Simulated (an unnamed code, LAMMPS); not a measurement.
# A frame of liquid (Rb,Li,Na)Br from 1000 K, run at 600 K (90 atoms): a short ab initio trajectory

Aim: follow a frame of liquid (Rb,Li,Na)Br from 1000 K, run at 600 K (90 atoms) for a short time with forces from DFT, then look at structure and electrons in the last frame.

Method: Kohn-Sham DFT, PBE, PAW (set soft_2), plane waves, in the unnamed code.

## (1) The starting structure

The cell holds 90 atoms: 12 Rb, 10 Li, 23 Na and 45 Br. Its edges and angles: a = 14.887 Å, b = 14.887 Å, c = 14.887 Å, α = 90.0°, β = 90.0°, γ = 90.0°. 90 atoms (12 Rb, 10 Li, 23 Na, 45 Br) placed at random at 2.63 g/cm³, melted at 1800 K for 10 ps at fixed volume with the Lennard-Jones and Coulomb ion parameters for SPC/E (Joung and Cheatham, J. Phys. Chem. B 112, 9020 (2008)), full charges. Snapshot at the end of a hold of 20 ps at 1000 K and fixed volume.

What the set-up can't give: The starting topology of bonds comes from the classical model, and needn't be the one that DFT or experiment would give. The cell was made at 1000 K but the dynamics is set to 600 K: the trajectory isn't one at 1000 K. The ion parameters were fitted for water, not for melts, so the starting structure of this cell may lie well off the real melt's. Sampling is at Γ alone, for a cell whose shortest periodic width is 15 Å.

## (2) How the cell was made

A classical potential supplies the starting structure, since it reaches far longer times than DFT.

This step: classical MD, Lennard-Jones and Coulomb ion parameters for SPC/E (Joung and Cheatham, J. Phys. Chem. B 112, 9020 (2008)), full charges (LAMMPS 22 Jul 2025 - Update 4).

File in.lmp:

```
# melt-quench of Rb12Li10Na23Br45
units metal
atom_style charge
boundary p p p
region box block 0 14.8869 0 14.8869 0 14.8869
create_box 4 box
mass 1 85.4678   # Rb
mass 2 6.9400   # Li
mass 3 22.9898   # Na
mass 4 79.9040   # Br
create_atoms 1 random 12 804100 NULL overlap 2.2 maxtry 2000
create_atoms 2 random 10 804107 NULL overlap 2.2 maxtry 2000
create_atoms 3 random 23 804114 NULL overlap 2.2 maxtry 2000
create_atoms 4 random 45 804121 NULL overlap 2.2 maxtry 2000
pair_style lj/cut/coul/long 9.0
pair_modify mix arithmetic tail yes
pair_coeff 1 1 0.019302 3.0950   # Rb
pair_coeff 2 2 0.014602 1.4094   # Li
pair_coeff 3 3 0.015292 2.1595   # Na
pair_coeff 4 4 0.001169 4.9017   # Br
set type 1 charge 1
set type 2 charge 1
set type 3 charge 1
set type 4 charge -1
kspace_style pppm 1.0e-4
neigh_modify delay 0 every 1 check yes
thermo_style custom step time temp pe press density
thermo_modify norm yes
timestep 0.002
thermo 100
min_style cg
minimize 1e-4 1e-4 200 2000
reset_timestep 0
velocity all create 1800 804101 mom yes dist gaussian
# [... 14 lines left out ...]
compute msd all msd com yes
thermo 2500
fix md all nvt temp 1000 1000 0.2
run 10000 post no
print "== T1000: mean square displacement over the hold $(c_msd[4]:%.2f) A^2"
unfix md
uncompute msd
write_dump all custom T1000.dump id type xs ys zs modify sort id
```

The run is started by

```bash
lmp -in in.lmp -log none -nocite
```

Numbers of over 12 decimals in the logs are rounded to 6 here.

Log:

```text
LAMMPS (22 Jul 2025 - Update 4)
Created orthogonal box = (0 0 0) to (14.8869 14.8869 14.8869)
Created 12 atoms
Created 10 atoms
Created 23 atoms
Created 45 atoms
PPPM initialization ...
  G vector (1/distance) = 0.30751707
  grid = 10 10 10
  estimated relative force accuracy = 7.3177817e-05
   Step          Time           Temp          PotEng         Press         Density
         0   0              0              3.2576676      911246.07      2.6270101
       100   0.2            0             -3.7257685      1079.6537      2.6270101
       110   0.22           0             -3.7314858      2332.1523      2.6270101
Minimization stats:
  Stopping criterion = energy tolerance
  Energy initial, next-to-last, final =
      3.25766759471774   -3.7311480694835  -3.73148580480094
  Force two-norm initial, final = 712.09635 0.44391197
  Iterations, force evaluations = 110 135
[... 8 lines left out ...]
      2499   4.998          1894.3423     -3.5157312      15437.756      2.6270101
      3332   6.664          1724.3522     -3.4889965      19763.781      2.6270101
      4165   8.33           1897.6841     -3.517842       12895.311      2.6270101
      4998   9.996          1866.9844     -3.5035413      22615.48       2.6270101
[... 2 lines left out ...]
   Step          Time           Temp          PotEng         Press         Density
[... 5 lines left out ...]
   Step          Time           Temp          PotEng         Press         Density
[... 2 lines left out ...]
     12500   25             1052.5608     -3.6399135      5457.7691      2.6270101
     15000   30             870.59047     -3.6320091      4540.4572      2.6270101
     17500   35             1239.5698     -3.631332       3207.9649      2.6270101
     18500   37             1016.898      -3.6343696      5237.4897      2.6270101
== T1000: mean square displacement over the hold 19.92 A^2
```

## (3) Dynamics at 600 K

A Nosé–Hoover thermostat steers the temperature while disturbing the dynamics little. The time step is 1.0 fs.

File input.yaml:

```yaml
crystal:
  lattice:
    - [14.8869, 0.0, 0.0]
    - [0.0, 14.8869, 0.0]
    - [0.0, 0.0, 14.8869]
  atoms:
    - { symbol: Rb, position: [0.9656, 0.38059, 0.60508] }
    - { symbol: Rb, position: [0.88704, 0.62175, 0.80762] }
    - { symbol: Rb, position: [0.65983, 0.39313, 0.7045] }
    - { symbol: Rb, position: [0.21231, 0.80291, 0.21977] }
    - { symbol: Rb, position: [0.98678, 0.00516, 0.00324] }
    - { symbol: Rb, position: [0.81925, 0.17988, 0.84136] }
    - { symbol: Rb, position: [0.81914, 0.83453, 0.36727] }
    - { symbol: Rb, position: [0.27962, 0.57417, 0.80771] }
    - { symbol: Rb, position: [0.94007, 0.61179, 0.42643] }
    - { symbol: Rb, position: [0.54834, 0.07327, 0.05781] }
    - { symbol: Rb, position: [0.73975, 0.39114, 0.36601] }
    - { symbol: Rb, position: [0.27574, 0.05602, 0.44982] }
    - { symbol: Li, position: [0.29335, 0.922, 0.84969] }
    - { symbol: Li, position: [0.06482, 0.06087, 0.69851] }
    - { symbol: Li, position: [0.8529, 0.06795, 0.5812] }
    - { symbol: Li, position: [0.20969, 0.45573, 0.37819] }
    - { symbol: Li, position: [0.40466, 0.28153, 0.35601] }
    - { symbol: Li, position: [0.52514, 0.84757, 0.70188] }
    - { symbol: Li, position: [0.22792, 0.21539, 0.84377] }
    - { symbol: Li, position: [0.70488, 0.67318, 0.58032] }
    - { symbol: Li, position: [0.77897, 0.89713, 0.69039] }
    - { symbol: Li, position: [0.4829, 0.5974, 0.44233] }
    - { symbol: Na, position: [0.79266, 0.84727, 0.06637] }
    - { symbol: Na, position: [0.38496, 0.51609, 0.18173] }
    - { symbol: Na, position: [0.60663, 0.10296, 0.55268] }
    - { symbol: Na, position: [0.79144, 0.14574, 0.21144] }
    - { symbol: Na, position: [0.48818, 0.09214, 0.74698] }
    - { symbol: Na, position: [0.06808, 0.7145, 0.05557] }
    - { symbol: Na, position: [0.04945, 0.23611, 0.31956] }
    - { symbol: Na, position: [0.2844, 0.13899, 0.13393] }
    - { symbol: Na, position: [0.29682, 0.82845, 0.63358] }
    - { symbol: Na, position: [0.3374, 0.32027, 0.56034] }
    - { symbol: Na, position: [0.75571, 0.51974, 0.07] }
    - { symbol: Na, position: [0.02337, 0.98006, 0.43156] }
    - { symbol: Na, position: [0.2303, 0.64086, 0.53062] }
    - { symbol: Na, position: [0.59204, 0.32629, 0.11213] }
    - { symbol: Na, position: [0.4823, 0.79174, 0.10028] }
    - { symbol: Na, position: [0.01375, 0.33211, 0.93834] }
    - { symbol: Na, position: [0.04706, 0.84268, 0.77214] }
    - { symbol: Na, position: [0.54373, 0.66002, 0.866] }
    - { symbol: Na, position: [0.21615, 0.43591, 0.06518] }
    - { symbol: Na, position: [0.64858, 0.66321, 0.2239] }
    - { symbol: Na, position: [0.98078, 0.44462, 0.17953] }
    - { symbol: Na, position: [0.47942, 0.8492, 0.3228] }
    - { symbol: Na, position: [0.4106, 0.34939, 0.85398] }
    - { symbol: Br, position: [0.394, 0.97131, 0.21628] }
    - { symbol: Br, position: [0.12578, 0.68134, 0.70558] }
    - { symbol: Br, position: [0.44568, 0.18771, 0.4893] }
    - { symbol: Br, position: [0.63015, 0.86558, 0.2113] }
    - { symbol: Br, position: [0.57677, 0.2297, 0.84688] }
    - { symbol: Br, position: [0.67641, 0.69078, 0.0104] }
    - { symbol: Br, position: [0.40423, 0.69868, 0.55558] }
    - { symbol: Br, position: [0.22403, 0.2475, 0.38867] }
    - { symbol: Br, position: [0.04183, 0.13808, 0.56714] }
    - { symbol: Br, position: [0.65858, 0.00848, 0.72203] }
    - { symbol: Br, position: [0.15479, 0.48171, 0.54159] }
    - { symbol: Br, position: [0.09073, 0.04784, 0.27729] }
    - { symbol: Br, position: [0.92991, 0.97667, 0.7053] }
    - { symbol: Br, position: [0.78428, 0.5151, 0.56599] }
    - { symbol: Br, position: [0.92486, 0.81119, 0.92443] }
    - { symbol: Br, position: [0.47534, 0.49605, 0.7411] }
    - { symbol: Br, position: [0.41251, 0.43872, 0.42048] }
    - { symbol: Br, position: [0.958, 0.40736, 0.36985] }
    - { symbol: Br, position: [0.46164, 0.96233, 0.5813] }
    - { symbol: Br, position: [0.81342, 0.0425, 0.42445] }
    - { symbol: Br, position: [0.97637, 0.81228, 0.19558] }
    - { symbol: Br, position: [0.8573, 0.76255, 0.57618] }
    - { symbol: Br, position: [0.1668, 0.81611, 0.48814] }
    - { symbol: Br, position: [0.34455, 0.2303, 0.7325] }
    - { symbol: Br, position: [0.82728, 0.32758, 0.12951] }
    - { symbol: Br, position: [0.77115, 0.20196, 0.61106] }
    - { symbol: Br, position: [0.20816, 0.37296, 0.88983] }
    - { symbol: Br, position: [0.8227, 0.59059, 0.24406] }
    - { symbol: Br, position: [0.39453, 0.31449, 0.1034] }
    - { symbol: Br, position: [0.59999, 0.48293, 0.19159] }
    - { symbol: Br, position: [0.39274, 0.02741, 0.92613] }
    - { symbol: Br, position: [0.66721, 0.73941, 0.73438] }
    - { symbol: Br, position: [0.05922, 0.16028, 0.84795] }
    - { symbol: Br, position: [0.44633, 0.67936, 0.24641] }
    - { symbol: Br, position: [0.19813, 0.97362, 0.72964] }
    - { symbol: Br, position: [0.40593, 0.78769, 0.80232] }
    - { symbol: Br, position: [0.62052, 0.20196, 0.26369] }
    - { symbol: Br, position: [0.83454, 0.38617, 0.85344] }
    - { symbol: Br, position: [0.3815, 0.59067, 0.0144] }
    - { symbol: Br, position: [0.20881, 0.84883, 0.9944] }
    - { symbol: Br, position: [0.11378, 0.26205, 0.11387] }
    - { symbol: Br, position: [0.64066, 0.66696, 0.42162] }
    - { symbol: Br, position: [0.03576, 0.52124, 0.01397] }
    - { symbol: Br, position: [0.17003, 0.54973, 0.24322] }
    - { symbol: Br, position: [0.78172, 0.03139, 0.04249] }
kpoints:
  mp_grid: { grid: [1, 1, 1] }
hamiltonian:
  xc: pbe
scf:
  occupations: { method: fixed }
output:
  forces: true
  stress: true
md:
  timestep: 1.0
  n_steps: 64
  ensemble: nvt_nose_hoover
  temperature: 600
  initial_velocities: maxwell_boltzmann
  seed: 9040
```

The run is started by

```bash
dft run input.yaml --threads 4 --pin off --max-ram 8192MiB --backend cpu --events-out ev --progress --plain --runs-dir out
```

Log:

```text
Warning: md: disabling space-group detection — thermal motion breaks the input geometry's symmetry, so no spatial operation reduces the k-mesh or symmetrises the density; time reversal is kept, so that k and −k are solved as one point where they differ and the mesh holds both, and exact exchange and, on two spinor components, a DFT+U term hold to it where the run has them: [...]
Warning: output.stress: scf.convergence.dr2_threshold = 9e-8 eV (the default of an md: trajectory) is looser than the 9e-9 eV advised for a printed stress (1e-10 eV for each atom of the cell: 90). What an SCF threshold leaves in a stress goes as its square root, and in the free energy as the threshold itself, and one threshold admits the most on a small cell: [...]
Engine: dft, aarch64-unknown-linux-gnu
Pseudopotentials: kind: paw
Pseudopotential: Rb, paw, valence charge 9, recommended cutoff 420 eV (normal), Rb.paw
Pseudopotential: Li, paw, valence charge 3, recommended cutoff 420 eV (normal), Li.paw
Pseudopotential: Na, paw, valence charge 9, recommended cutoff 420 eV (normal), Na.paw
Pseudopotential: Br, paw, valence charge 7, recommended cutoff 420 eV (normal), Br.paw
[... 5 lines on functional and potentials left out ...]
Crystal: 90 atoms, lattice volume = 3299.232 Å³
Basis set: ecut = 420 eV, 64373 PW (Γ), exchange–correlation on 200×200×200 points (8 copies of the dense FFT grid, shifted against one another)
Bands: 420, of which v1, the nominal top of the filled ones, is band 330 counted from 1 (329 counted from 0)
Symmetry: 1 space group operations
k-points: 1
[... 9 lines on functional and potentials left out ...]
Initial density: superposition of atomic densities (neutral atoms: chi_scale 0, normalization atom), corrected by the library's trained network
Initial wavefunctions: pseudopotential atomic-orbital guess
Functional: x = pbe(κ = 0.804, μ = 0.219515), c = pbe(β = 0.066725)
SCF iter   1: F=—  HF=-200819.353282 eV  |F-HF|=—  |Δ(HF+E_count)|=         —  Δρ=6.18e-4  dr2=4.73e-2  ethr=1.77e-3  ⟨swp⟩=6.0  Hψ=1205  notcnv=0  defer=83
preconditioner: auto → Resta (q_TF=auto, 2.086 Å⁻¹)  ε∞=2.4  [insulator: Δε(μ)=3.150 eV  Ē_g=11.258 eV  n_scr=484 (ndim 8)  ℏωp=13.4 eV  f_vac=0.170  ε∞_Penn≈2.4]
SCF iter   2: F=—  HF=-200819.358335 eV  |F-HF|=—  |Δ(HF+E_count)|=   5.05e-3  Δρ=3.17e-4  dr2=9.49e-3  ethr=7.17e-6  ⟨swp⟩=5.0  Hψ=948  notcnv=0  defer=88
SCF iter   3: F=—  HF=-200819.358398 eV  |F-HF|=—  |Δ(HF+E_count)|=   6.34e-5  Δρ=1.23e-4  dr2=1.28e-3  ethr=1.44e-6  ⟨swp⟩=2.0  Hψ=499  notcnv=0  defer=88
SCF iter   4: F=—  HF=-200819.358593 eV  |F-HF|=—  |Δ(HF+E_count)|=   1.94e-4  Δρ=4.24e-5  dr2=1.59e-4  ethr=1.95e-7  ⟨swp⟩=2.0  Hψ=531  notcnv=0  defer=88
SCF iter   5: F=—  HF=-200819.358744 eV  |F-HF|=—  |Δ(HF+E_count)|=   1.52e-4  Δρ=1.25e-5  dr2=7.28e-6  ethr=2.40e-8  ⟨swp⟩=2.0  Hψ=604  notcnv=0  defer=88
SCF iter   6: F=—  HF=-200819.355544 eV  |F-HF|=—  |Δ(HF+E_count)|=   3.20e-3  Δρ=5.64e-6  dr2=8.12e-7  ethr=1.10e-9  ⟨swp⟩=2.0  Hψ=748  notcnv=0  defer=84
SCF iter   7: F=-200819.355544 eV  HF=-200819.355544 eV  |F-HF|=9.88e-8  |Δ(HF+E_count)|=   4.10e-7  Δρ=1.40e-6  dr2=8.40e-8  ethr=1.36e-11  ⟨swp⟩=3.0  Hψ=1585  notcnv=0
SCF 1 converged in 7 iterations: F = -200819.355544 eV  dr2 = 8.40e-8
[... from here on, the SCF cycles and remarks between the steps are left out, and one step in 2 is shown ...]
md step     0: t =     0.00 fs  T =   600.0 K  F+E_penalty+E_count = -200819.35554431 eV  E_kin = 6.902484 eV  conserved = -200812.45306037 eV  P_inst = 0.0513 GPa  (7 SCF iters)
md step     1: t =     1.00 fs  T =   601.5 K  F+E_penalty+E_count = -200819.37329946 eV  E_kin = 6.920228 eV  conserved = -200812.45307127 eV  P_inst = 0.0494 GPa  (6 SCF iters)
[...]
md step    11: t =    11.00 fs  T =   602.0 K  F+E_penalty+E_count = -200819.37843100 eV  E_kin = 6.925048 eV  conserved = -200812.45292704 eV  P_inst = 0.0501 GPa  (2 SCF iters)
md step    13: t =    13.00 fs  T =   599.8 K  F+E_penalty+E_count = -200819.35357511 eV  E_kin = 6.900057 eV  conserved = -200812.45287695 eV  P_inst = 0.0535 GPa  (2 SCF iters)
md step    15: t =    15.00 fs  T =   597.4 K  F+E_penalty+E_count = -200819.32642114 eV  E_kin = 6.872761 eV  conserved = -200812.45283659 eV  P_inst = 0.0574 GPa  (2 SCF iters)
md step    17: t =    17.00 fs  T =   595.1 K  F+E_penalty+E_count = -200819.29938071 eV  E_kin = 6.845593 eV  conserved = -200812.45280466 eV  P_inst = 0.0615 GPa  (3 SCF iters)
md step    19: t =    19.00 fs  T =   592.9 K  F+E_penalty+E_count = -200819.27412656 eV  E_kin = 6.820234 eV  conserved = -200812.45279564 eV  P_inst = 0.0656 GPa  (2 SCF iters)
md step    21: t =    21.00 fs  T =   590.9 K  F+E_penalty+E_count = -200819.25143154 eV  E_kin = 6.797486 eV  conserved = -200812.45279902 eV  P_inst = 0.0696 GPa  (2 SCF iters)
md step    23: t =    23.00 fs  T =   589.1 K  F+E_penalty+E_count = -200819.23116428 eV  E_kin = 6.777237 eV  conserved = -200812.45281500 eV  P_inst = 0.0733 GPa  (3 SCF iters)
md step    25: t =    25.00 fs  T =   587.5 K  F+E_penalty+E_count = -200819.21242060 eV  E_kin = 6.758604 eV  conserved = -200812.45283566 eV  P_inst = 0.0767 GPa  (2 SCF iters)
[...]
md step    57: t =    57.00 fs  T =   533.9 K  F+E_penalty+E_count = -200818.56297977 eV  E_kin = 6.142036 eV  conserved = -200812.45265407 eV  P_inst = 0.1497 GPa  (3 SCF iters)
md step    59: t =    59.00 fs  T =   532.1 K  F+E_penalty+E_count = -200818.53623441 eV  E_kin = 6.120823 eV  conserved = -200812.45263780 eV  P_inst = 0.1524 GPa  (2 SCF iters)
md step    61: t =    61.00 fs  T =   531.2 K  F+E_penalty+E_count = -200818.52014457 eV  E_kin = 6.110866 eV  conserved = -200812.45263555 eV  P_inst = 0.1541 GPa  (3 SCF iters)
md step    63: t =    63.00 fs  T =   531.3 K  F+E_penalty+E_count = -200818.51476176 eV  E_kin = 6.112247 eV  conserved = -200812.45264425 eV  P_inst = 0.1546 GPa  (3 SCF iters)
md step    64: t =    64.00 fs  T =   531.7 K  F+E_penalty+E_count = -200818.51584926 eV  E_kin = 6.116959 eV  conserved = -200812.45265433 eV  P_inst = 0.1544 GPa  (6 SCF iters)
SCF converged after 6 iterations
Free energy (F): -200818.515849 eV
Harris-Foulkes:  -200818.515849 eV  (|F-HF|=1.08e-8)
Internal energy: -200818.515849 eV  (E = F + TS)
E sigma→0 (E₀):  -200818.515849 eV
Fermi energy:    0.704737 eV
--- Per-component energies (eV) ---
  E_band       = -8806.483917
  E_kinetic    = 11325.048011
  E_local      = -58033.567820  (includes V_loc(G=0)·N_el)
  E_nonlocal   = 7551.220472
  E_hartree    = 19991.638279
  E_xc         = -14498.987765
  E_vxc        = -7624.446362  (∫ρ·V_xc dr)
  E_paw        = -138775.487810  (= ΣΔE_a)
  E_vpaw       = -2008.011556  (= ΣTr[D̂ρ^β])
  E_aug_tail   = -0.000589  (compensation charges beyond the density's cutoff)
  E_ewald      = -28378.378627
  E_smearing   = -0.000000  (= −TS)
  E_closure    = 0.000000  (closes the sum)
  Σ components = -200818.515849   (vs F -200818.515849, Δ=0.00e0)
--- Forces (eV/Å), atoms counted from 1 ---
  atom   1  Rb     0.29412574    -0.59543702     0.26076086
  atom   2  Rb    -0.12124897    -0.10442520     0.03591045
  atom   3  Rb    -0.19813828     0.05222310     0.18676062
  atom   4  Rb     0.18848165     0.26734139     0.30914637
  atom   5  Rb     0.14667854     0.11567082     0.23500108
  atom   6  Rb    -0.27334994    -0.19830746     0.14027506
  atom   7  Rb    -0.42137531     0.08633992    -0.17017176
  atom   8  Rb     0.47612780    -0.19816632     0.35355666
  atom   9  Rb     0.08820942     0.13774526    -0.04651715
  atom  10  Rb     0.02653447    -0.08007769     0.31097087
  atom  11  Rb    -0.09854866     0.01886125    -0.10299096
  atom  12  Rb     0.45512976    -0.12233633    -0.04904182
  atom  13  Li    -0.31774200     0.16262657     0.07070707
  atom  14  Li    -0.26012392    -0.33185161     0.34271351
[...]
atom  89  Br     0.15061487    -0.14911246     0.11864697
  atom  90  Br     0.29397045     0.10356901     0.04183696
  max |Σ_I F_I| component: 6.92e-5 eV/Å
--- Stress (GPa, compression-positive) ---
       -0.079147       0.129519       0.184604
        0.129518       0.159827       0.023463
        0.184603       0.023463      -0.218152
  P = ⅓ Tr σ = -0.0458 GPa (-0.458 kbar)
--- MD trajectory: 64 steps, t = 0.0 → 64.0 fs ---
  final state: T = 531.7 K   F+E_penalty+E_count = -200818.51584926 eV   E_kin = 6.116959 eV
  conserved energy: peak-to-peak 4.459e-4 eV (4.955e-6 eV/atom) over 64.0 fs
```

Elapsed: 34 min, on 4 threads of Arm Neoverse N1, shared host; peak memory 3.8 GiB; 2.2 h of CPU time.

The column dr2 measures how far the density is from self-consistency, as an energy; F and HF (Harris–Foulkes) agree once it is small.

The program notes that the SCF threshold is loose for the stress and it switched symmetry off.

Rows from the run:

| time (fs) | T (K) | potential (meV/atom) | conserved (meV/atom) |
| --- | --- | --- | --- |
| 0.0 | 600 | 0.0 | 0.00 |
| 4.0 | 604 | -0.6 | 0.00 |
| 9.0 | 604 | -0.5 | 0.00 |
| 13.0 | 600 | 0.0 | 0.00 |
| 17.0 | 595 | 0.6 | 0.00 |
| 21.0 | 591 | 1.2 | 0.00 |
| 26.0 | 587 | 1.7 | 0.00 |
| 30.0 | 583 | 2.1 | 0.00 |
| 34.0 | 579 | 2.8 | 0.00 |
| 38.0 | 572 | 3.6 | 0.00 |
| 43.0 | 562 | 4.9 | 0.00 |
| 47.0 | 553 | 6.1 | 0.00 |
| 51.0 | 544 | 7.3 | 0.00 |
| 55.0 | 537 | 8.4 | 0.00 |
| 60.0 | 531 | 9.2 | 0.00 |
| 64.0 | 532 | 9.3 | 0.00 |

Mean square displacement from the first frame to the last: Rb 0.082 Å², Li 0.40 Å², Na 0.23 Å², Br 0.061 Å².

(Part 1 of 2 ends here.)

[Logs are printed without paths, hosts, clocks, repeated set-up lines and the standing remarks that a program may print on its own settings, such as how far it seeks lower states.]

[Hosts, paths, dates, database ids (printed as entryN), source tags and the programs' standing remarks are cut or masked in the printed files.]
